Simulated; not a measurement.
# hypothetical LiMnCl3: parallel and opposed starts

Wanted: the moments of hypothetical LiMnCl3 and the energy of each order that was tried.

Program: an electronic-structure code. Level of theory: LDA with U = 2.4 eV on Mn d; plane-wave spin-polarised DFT, collinear, default PAW files, relaxation of atoms and cell. Results are calculated unless marked as measured.

Report form: the programs' logs are mostly left out.

## 1. The structure

It takes space group Pm-3m (No. 221, cubic). The conventional cell has a = 3.718 Å, b = 3.718 Å, c = 3.718 Å, α = 90.00°, β = 90.00°, γ = 90.00°. Nearest to Li lie 12 Cl at 2.63 Å. Nearest to Mn lie 6 Cl at 1.86 Å. Cl has 2 Mn at 1.86 Å and 4 Li at 2.63 Å nearest. invented: RbMnF3 (Pm-3m) with Li for Rb, Cl for F. Farther neighbours and most contacts between anions are not listed.

As a file:

```cif
data_structure
_symmetry_space_group_name_H-M 'Pm-3m'
_symmetry_Int_Tables_number 221
_cell_length_a 3.7176
_cell_length_b 3.7176
_cell_length_c 3.7176
_cell_angle_alpha 90.000
_cell_angle_beta 90.000
_cell_angle_gamma 90.000
_cell_volume 51.38
loop_
_atom_site_label
_atom_site_type_symbol
_atom_site_symmetry_multiplicity
_atom_site_Wyckoff_symbol
_atom_site_fract_x
_atom_site_fract_y
_atom_site_fract_z
_atom_site_occupancy
Li1 Li 1 a 0.00000 0.00000 0.00000 1
Mn1 Mn 1 b 0.50000 0.50000 0.50000 1
Cl1 Cl 3 c 0.50000 0.00000 0.50000 1
```

## 2. A first, coarse relaxation

Cell and atoms are relaxed together, until forces and stress fall under their thresholds.

Contents of input.yaml:

```yaml
crystal:
  lattice:
    - [3.71761, 0.0, 0.0]
    - [0.0, 3.71761, 0.0]
    - [0.0, 0.0, 3.71761]
  atoms:
    - { symbol: Li, position: [0.0, 0.0, 0.0] }
    - { symbol: Mn, position: [0.5, 0.5, 0.5], spin: 4.5 }
    - { symbol: Cl, position: [0.5, 0.0, 0.5] }
    - { symbol: Cl, position: [0.5, 0.5, 0.0] }
    - { symbol: Cl, position: [0.0, 0.5, 0.5] }
magnetization:
  spin_polarized: true
kpoints:
  mp_grid: { grid: [6, 6, 6] }
hamiltonian:
  xc: lda
  hubbard: { sites: [{ species: Mn, l: d, u_eff: 2.4 }] }
scf:
  occupations: { method: fermi_dirac, width: 0.1 }
  lower_state_search: "off"
relax:
  adjacent_minimum: "off"
  f_tol: 0.05
  max_steps: 40
  cell: { stress_tol: 0.5 }
```

On the command line:

```console
$ dft run input.yaml --threads 2 --pin off --max-ram 5120MiB --backend cpu --events-out ev --progress --plain --runs-dir out
```

Wall time 23 s (2 threads of Arm Neoverse V2, shared host); peak memory 0.47 GiB; 44 s of CPU time.

Step by step:

```csv
step,energy less that of the first step (eV),largest force component (eV/Å),pressure (GPa),volume (Å³)
1,0.0000,0.0000,147.15,51.38
2,-5.5454,0.0000,84.32,59.27
3,-9.0515,0.0000,50.11,67.92
4,-11.2788,0.0000,25.52,77.63
5,-12.4921,0.0000,14.37,87.95
6,-13.0036,0.0000,0.19,99.45
7*,-13.7161,0.0000,8.52,99.45
8,-14.0068,0.0000,3.42,107.48
9,-14.0823,0.0000,0.05,114.99
10*,-14.0847,0.0000,0.08,114.99
```

Relaxation steps marked * repeat the geometry before them on a plane-wave basis chosen anew for their cell, so energy and pressure can jump there.

Forces are held to the 48 operations that the run works with; a distortion that breaks them can't arise in this run.

```
     cell as run  before  after    change
           a (Å)   3.718  4.863   +30.8 %
           b (Å)   3.718  4.863   +30.8 %
           c (Å)   3.718  4.863   +30.8 %
volume (Å³/atom)   10.28  23.00  +123.8 %
```

The relaxed structure:

```cif
data_structure
_symmetry_space_group_name_H-M 'P 1'
_symmetry_Int_Tables_number 1
_cell_length_a 4.8628
_cell_length_b 4.8628
_cell_length_c 4.8628
_cell_angle_alpha 90.000
_cell_angle_beta 90.000
_cell_angle_gamma 90.000
_cell_volume 114.99
loop_
_atom_site_label
_atom_site_type_symbol
_atom_site_fract_x
_atom_site_fract_y
_atom_site_fract_z
_atom_site_occupancy
Li1 Li 0.00000 0.00000 0.00000 1
Mn2 Mn 0.50000 0.50000 0.50000 1
Cl3 Cl 0.50000 0.00000 0.50000 1
Cl4 Cl 0.50000 0.50000 0.00000 1
Cl5 Cl 0.00000 0.50000 0.50000 1
```

The relaxation ends with a pressure of 0.08 GPa.

## 3. Relaxation

This relaxation starts from the cell in which the run before ended, with a plane-wave basis chosen for that cell.

input.yaml, the sections that differ from step 2:

```yaml
crystal:
  lattice:
    - [4.86277583, 0.0, 0.0]
    - [0.0, 4.86277583, 0.0]
    - [0.0, 0.0, 4.86277583]
  atoms:
    - { symbol: Li, position: [0.0, 0.0, 0.0] }
    - { symbol: Mn, position: [0.5, 0.5, 0.5], spin: 4.5 }
    - { symbol: Cl, position: [0.5, 0.0, 0.5] }
    - { symbol: Cl, position: [0.5, 0.5, 0.0] }
    - { symbol: Cl, position: [0.0, 0.5, 0.5] }
relax:
  adjacent_minimum: "off"
  f_tol: 0.01
  max_steps: 60
  cell: {}
# magnetization, kpoints, hamiltonian, scf: as in step 2
```

Elapsed: 10 s, on 2 threads; peak memory 0.47 GiB; 20 s of CPU time.

Little changed from the start: no atom moved by 0.005 Å and no cell edge by 0.1 %.

## 4. Run 1 (ferro +)

The density is converged from the given moments; the state reached depends on that start.

All moments start parallel, the simplest order.

input.yaml, the sections that differ from step 3:

```yaml
crystal:
  lattice:
    - [4.86486787, 0.0, 0.0]
    - [0.0, 4.86486787, 0.0]
    - [0.0, 0.0, 4.86486787]
  atoms:
    - { symbol: Li, position: [0.0, 0.0, 0.0] }
    - { symbol: Mn, position: [0.5, 0.5, 0.5], spin: 4.5 }
    - { symbol: Cl, position: [0.5, 0.0, 0.5] }
    - { symbol: Cl, position: [0.5, 0.5, 0.0] }
    - { symbol: Cl, position: [0.0, 0.5, 0.5] }
scf:
  occupations: { method: fermi_dirac, width: 0.1 }
checkpoint:
  write: ground.run
  compress: false
  write_wavefunctions: false
  write_every: 100000
# magnetization, kpoints, hamiltonian: as in step 3
# relax: removed
```

Run time: 5.2 s. Hardware: 2 threads; peak memory 0.44 GiB.

Site moment by atom:

| atom | site moment (μB) |
| --- | --- |
| Li1 | 0.00 |
| Mn2 | 4.32 |
| Cl3 | 0.07 |
| Cl4 | 0.07 |
| Cl5 | 0.07 |

The run ends ferromagnetic, with moments up to 4.32 μB.

## 5. Order 2, typed as antiferro q=(1/2,1/2,1/2) +−

Wavevectors q are in fractions of the reciprocal vectors of the first cell as typed.

Now an order with opposed moments, at the same cutoff and smearing.

To compare like with like, the orbital state of the lowest run so far is carried over.

This order needs a doubled cell of 10 atoms.

Contents of input.yaml:

```yaml
crystal:
  lattice:
    - [9.72973574, 0.0, 0.0]
    - [4.86486787, 4.86486787, 0.0]
    - [4.86486787, 0.0, 4.86486787]
  atoms:
    - { symbol: Li, position: [0.0, 0.0, 0.0] }
    - { symbol: Li, position: [0.5, 0.0, 0.0] }
    - { symbol: Mn, position: [0.75, 0.5, 0.5], spin: 4.5 }
    - { symbol: Mn, position: [0.25, 0.5, 0.5], spin: -4.5 }
    - { symbol: Cl, position: [0.0, 0.0, 0.5] }
    - { symbol: Cl, position: [0.5, 0.0, 0.5] }
    - { symbol: Cl, position: [0.0, 0.5, 0.0] }
    - { symbol: Cl, position: [0.5, 0.5, 0.0] }
    - { symbol: Cl, position: [0.5, 0.5, 0.5] }
    - { symbol: Cl, position: [0.0, 0.5, 0.5] }
magnetization:
  spin_polarized: true
kpoints:
  mp_grid: { grid: [3, 6, 6] }
hamiltonian:
  xc: lda
  hubbard:
    occupation_matrices:
      a1_more:
        matrix:
          - [0.9882, 0.0, 0.0, 0.0, 0.0]
          - [0.0, 0.9963, 0.0, 0.0, 0.0]
          - [0.0, 0.0, 0.9963, 0.0, 0.0]
          - [0.0, 0.0, 0.0, 0.9882, 0.0]
          - [0.0, 0.0, 0.0, 0.0, 0.9963]
      a1_less:
        matrix:
          - [0.1179, 0.0, 0.0, 0.0, 0.0]
          - [0.0, 0.0424, 0.0, 0.0, 0.0]
          - [0.0, 0.0, 0.0424, 0.0, 0.0]
          - [0.0, 0.0, 0.0, 0.1179, 0.0]
          - [0.0, 0.0, 0.0, 0.0, 0.0424]
    sites:
      - { site: 2, l: d, u_eff: 2.4, starting_ns: [{ spin: up, occupation_matrix: a1_more }, { spin: down, occupation_matrix: a1_less }] }
      - { site: 3, l: d, u_eff: 2.4, starting_ns: [{ spin: up, occupation_matrix: a1_less }, { spin: down, occupation_matrix: a1_more }] }
scf:
  occupations: { method: fermi_dirac, width: 0.1 }
  lower_state_search: "off"
checkpoint:
  write: ground.run
  compress: false
  write_wavefunctions: false
  write_every: 100000
output:
  write_density: true
  write_potential: true
  elf: true
  volumetric_format: npy
```

The job ended after 6.3 s (2 threads; peak memory 0.65 GiB).

Site moment by atom:

| atom | site moment (μB) |
| --- | --- |
| Li1 | 0.00 |
| Li2 | 0.00 |
| Mn3 | 4.22 |
| Mn4 | -4.22 |
| Cl5 | 0.00 |
| Cl6 | 0.00 |
| Cl7 | 0.00 |
| Cl8 | 0.00 |
| Cl9 | 0.00 |
| Cl10 | 0.00 |

The run ends antiferromagnetic, with moments up to 4.22 μB, 21.8 meV an atom below the first run in free energy.

## 6. Start 3: antiferro q=(0,0,1/2) +−

The shells start from the occupation matrices of the lowest run so far, in the hope that the orders share one orbital state.

The cell is doubled to 10 atoms to hold this order.

This run holds the same structure in another cell (a 9.730 → 4.865 Å, b 6.880 → 4.865 Å, c 6.880 → 9.730 Å, α 60.0 → 90.0°, β 45.0 → 90.0°, γ 45.0 → 90.0°).

Contents of input.yaml:

```yaml
crystal:
  lattice:
    - [4.86486787, 0.0, 0.0]
    - [0.0, 4.86486787, 0.0]
    - [0.0, 0.0, 9.72973574]
  atoms:
    - { symbol: Li, position: [0.0, 0.0, 0.0] }
    - { symbol: Li, position: [0.0, 0.0, 0.5] }
    - { symbol: Mn, position: [0.5, 0.5, 0.25], spin: 4.5 }
    - { symbol: Mn, position: [0.5, 0.5, 0.75], spin: -4.5 }
    - { symbol: Cl, position: [0.5, 0.0, 0.25] }
    - { symbol: Cl, position: [0.5, 0.0, 0.75] }
    - { symbol: Cl, position: [0.5, 0.5, 0.0] }
    - { symbol: Cl, position: [0.5, 0.5, 0.5] }
    - { symbol: Cl, position: [0.0, 0.5, 0.25] }
    - { symbol: Cl, position: [0.0, 0.5, 0.75] }
magnetization:
  spin_polarized: true
kpoints:
  mp_grid: { grid: [6, 6, 3] }
hamiltonian:
  xc: lda
  hubbard:
    occupation_matrices:
      a1_more:
        matrix:
          - [0.9827, 0.0, 0.0, 0.0, 0.0]
          - [0.0, 0.9953, 0.0, 0.0, 0.0]
          - [0.0, 0.0, 0.9953, 0.0, 0.0]
          - [0.0, 0.0, 0.0, 0.9827, 0.0]
          - [0.0, 0.0, 0.0, 0.0, 0.9953]
      a1_less:
        matrix:
          - [0.1431, 0.0, 0.0, 0.0, 0.0]
          - [0.0, 0.0434, 0.0, 0.0, 0.0]
          - [0.0, 0.0, 0.0434, 0.0, 0.0]
          - [0.0, 0.0, 0.0, 0.1431, 0.0]
          - [0.0, 0.0, 0.0, 0.0, 0.0434]
    sites:
      - { site: 2, l: d, u_eff: 2.4, starting_ns: [{ spin: up, occupation_matrix: a1_more }, { spin: down, occupation_matrix: a1_less }] }
      - { site: 3, l: d, u_eff: 2.4, starting_ns: [{ spin: up, occupation_matrix: a1_less }, { spin: down, occupation_matrix: a1_more }] }
scf:
  occupations: { method: fermi_dirac, width: 0.1 }
  lower_state_search: "off"
checkpoint:
  write: ground.run
  compress: false
  write_wavefunctions: false
  write_every: 100000
```

Run time: 12 s. Hardware: 2 threads; peak memory 0.77 GiB.

Site moment by atom:

```csv
atom,site moment (μB)
Li1,0.00
Li2,0.00
Mn3,4.28
Mn4,-4.28
Cl5,0.07
Cl6,-0.07
Cl7,0.00
Cl8,0.00
Cl9,0.07
Cl10,-0.07
```

The run ends antiferromagnetic, with moments up to 4.28 μB, 8.92 meV an atom below the first run in free energy.

## 7. Start 4: antiferro q=(0,1/2,1/2) +−

To compare like with like, the orbital state of the lowest run so far is carried over.

This order needs a doubled cell of 10 atoms.

This run holds the same structure in another cell (b 4.865 → 9.730 Å, c 9.730 → 6.880 Å, α 90.0 → 45.0°).

input.yaml, the sections that differ from step 6:

```yaml
crystal:
  lattice:
    - [4.86486787, 0.0, 0.0]
    - [0.0, 9.72973574, 0.0]
    - [0.0, 4.86486787, 4.86486787]
  atoms:
    - { symbol: Li, position: [0.0, 0.0, 0.0] }
    - { symbol: Li, position: [0.0, 0.5, 0.0] }
    - { symbol: Mn, position: [0.5, 0.0, 0.5], spin: 4.5 }
    - { symbol: Mn, position: [0.5, 0.5, 0.5], spin: -4.5 }
    - { symbol: Cl, position: [0.5, 0.75, 0.5] }
    - { symbol: Cl, position: [0.5, 0.25, 0.5] }
    - { symbol: Cl, position: [0.5, 0.25, 0.0] }
    - { symbol: Cl, position: [0.5, 0.75, 0.0] }
    - { symbol: Cl, position: [0.0, 0.0, 0.5] }
    - { symbol: Cl, position: [0.0, 0.5, 0.5] }
kpoints:
  mp_grid: { grid: [6, 3, 6] }
# magnetization, hamiltonian, scf, checkpoint: as in step 6
```

Elapsed: 13 s, on 2 threads; peak memory 0.84 GiB.

The run ends antiferromagnetic, with moments up to 4.25 μB, 16.2 meV an atom below the first run in free energy.

## 8. Run 5 (ferro +)

An open shell under U can end in several orbital states, so this order is run again from the occupation matrices of the lowest run so far.

Contents of input.yaml:

```yaml
crystal:
  lattice:
    - [4.86486787, 0.0, 0.0]
    - [0.0, 4.86486787, 0.0]
    - [0.0, 0.0, 4.86486787]
  atoms:
    - { symbol: Li, position: [0.0, 0.0, 0.0] }
    - { symbol: Mn, position: [0.5, 0.5, 0.5], spin: 4.5 }
    - { symbol: Cl, position: [0.5, 0.0, 0.5] }
    - { symbol: Cl, position: [0.5, 0.5, 0.0] }
    - { symbol: Cl, position: [0.0, 0.5, 0.5] }
magnetization:
  spin_polarized: true
kpoints:
  mp_grid: { grid: [6, 6, 6] }
hamiltonian:
  xc: lda
  hubbard:
    occupation_matrices:
      a1_more:
        matrix:
          - [0.9827, 0.0, 0.0, 0.0, 0.0]
          - [0.0, 0.9953, 0.0, 0.0, 0.0]
          - [0.0, 0.0, 0.9953, 0.0, 0.0]
          - [0.0, 0.0, 0.0, 0.9827, 0.0]
          - [0.0, 0.0, 0.0, 0.0, 0.9953]
      a1_less:
        matrix:
          - [0.1431, 0.0, 0.0, 0.0, 0.0]
          - [0.0, 0.0434, 0.0, 0.0, 0.0]
          - [0.0, 0.0, 0.0434, 0.0, 0.0]
          - [0.0, 0.0, 0.0, 0.1431, 0.0]
          - [0.0, 0.0, 0.0, 0.0, 0.0434]
    sites:
      - { site: 1, l: d, u_eff: 2.4, starting_ns: [{ spin: up, occupation_matrix: a1_more }, { spin: down, occupation_matrix: a1_less }] }
scf:
  occupations: { method: fermi_dirac, width: 0.1 }
  lower_state_search: "off"
checkpoint:
  write: ground.run
  compress: false
  write_wavefunctions: false
  write_every: 100000
```

Run time: 5.1 s. Hardware: 2 threads; peak memory 0.43 GiB; 9.8 s of CPU time.

The run ends ferromagnetic, with moments up to 4.32 μB.

It ends on the same state as the earlier run of this order.

## 9. The states side by side

Lowest of the starts tried; no proof of the ground state. Ranking, by row:

| typed order | final state | order kept | energy over the lowest (meV an atom) | energy (meV a magnetic atom) | largest moment (μB) | net moment (μB a cell) | atoms |
| --- | --- | --- | --- | --- | --- | --- | --- |
| antiferro q=(1/2,1/2,1/2) +- | antiferromagnetic | yes | 0 | 0 | 4.223 | 0 | 10 |
| antiferro q=(0,1/2,1/2) +- | antiferromagnetic | yes | 5.617 | 28.08 | 4.249 | 0 | 10 |
| antiferro q=(0,0,1/2) +- | antiferromagnetic | yes | 12.86 | 64.27 | 4.28 | 0 | 10 |
| ferro + | ferromagnetic | yes | 21.77 | 108.9 | 4.317 | 5 | 5 |

## 10. Against a Heisenberg model

Couplings from a run on the lowest state (constrained moments), for some of the shells:

```csv
pair,distance (Å),mean J (meV),range within the shell (meV)
Mn–Mn,4.86,-7.61,0
Mn–Mn,6.88,-0.243,0
Mn–Mn,8.43,-0.0112,0
Mn–Mn,9.73,0.101,0
```

With E = −Σ J e·e over ordered pairs, summed pair by pair out to 10.88 Å, the orders cost (meV a magnetic atom):

| typed order | self-consistent | from the couplings |
| --- | --- | --- |
| antiferro q=(1/2,1/2,1/2) +- | 0.0 | 0.0 |
| antiferro q=(0,1/2,1/2) +- | 28.1 | 26.8 |
| antiferro q=(0,0,1/2) +- | 64.3 | 57.1 |
| ferro + | 108.9 | 91.6 |

## 11. Results

```yaml
lowest_state_found: antiferromagnetic (typed antiferro q=(1/2,1/2,1/2) +−)
largest_site_moment_in_that_state: 4.22 μB
net_moment_a_cell_in_that_state: 0 μB
next_state: antiferromagnetic, 28.1 meV a magnetic atom higher
```

In words: Of the runs that finished, the antiferromagnetic state from the start «antiferro q=(1/2,1/2,1/2) +−» lies lowest, with moments up to 4.22 μB, 28 meV a magnetic atom below the next, another antiferromagnetic state. The moments on Mn change by no more than 3 % between the orders, so they keep their size. The couplings rank the orders as the self-consistent runs do; the largest miss is 17.2 meV, on an order at 109 meV. Over both relaxations the volume changed by +124.1 %. The shortest Mn–Mn distance went from 3.72 to 4.86 Å.

To bear in mind: Only the starts of this study were tried; further patterns, canted and longer-period orders are not in the ranking. The program's own search for lower states was off in the run that this rests on. The compound is invented; its stability against other structures was not tested.

[Logs and program files are shortened in this print: banners, set-up blocks, solver, clock and traceback lines can be left out without a mark of their own.]

[Logs are printed without paths, hosts, clocks, repeated set-up lines and the standing remarks that a program may print on its own settings, such as how far it seeks lower states.]

[Hosts, paths, dates, database ids (printed as entryN), source tags and the programs' standing remarks are cut or masked in the printed files.]

[Where a cell is said to come from a database of computed structures, the database is the Materials Project.]
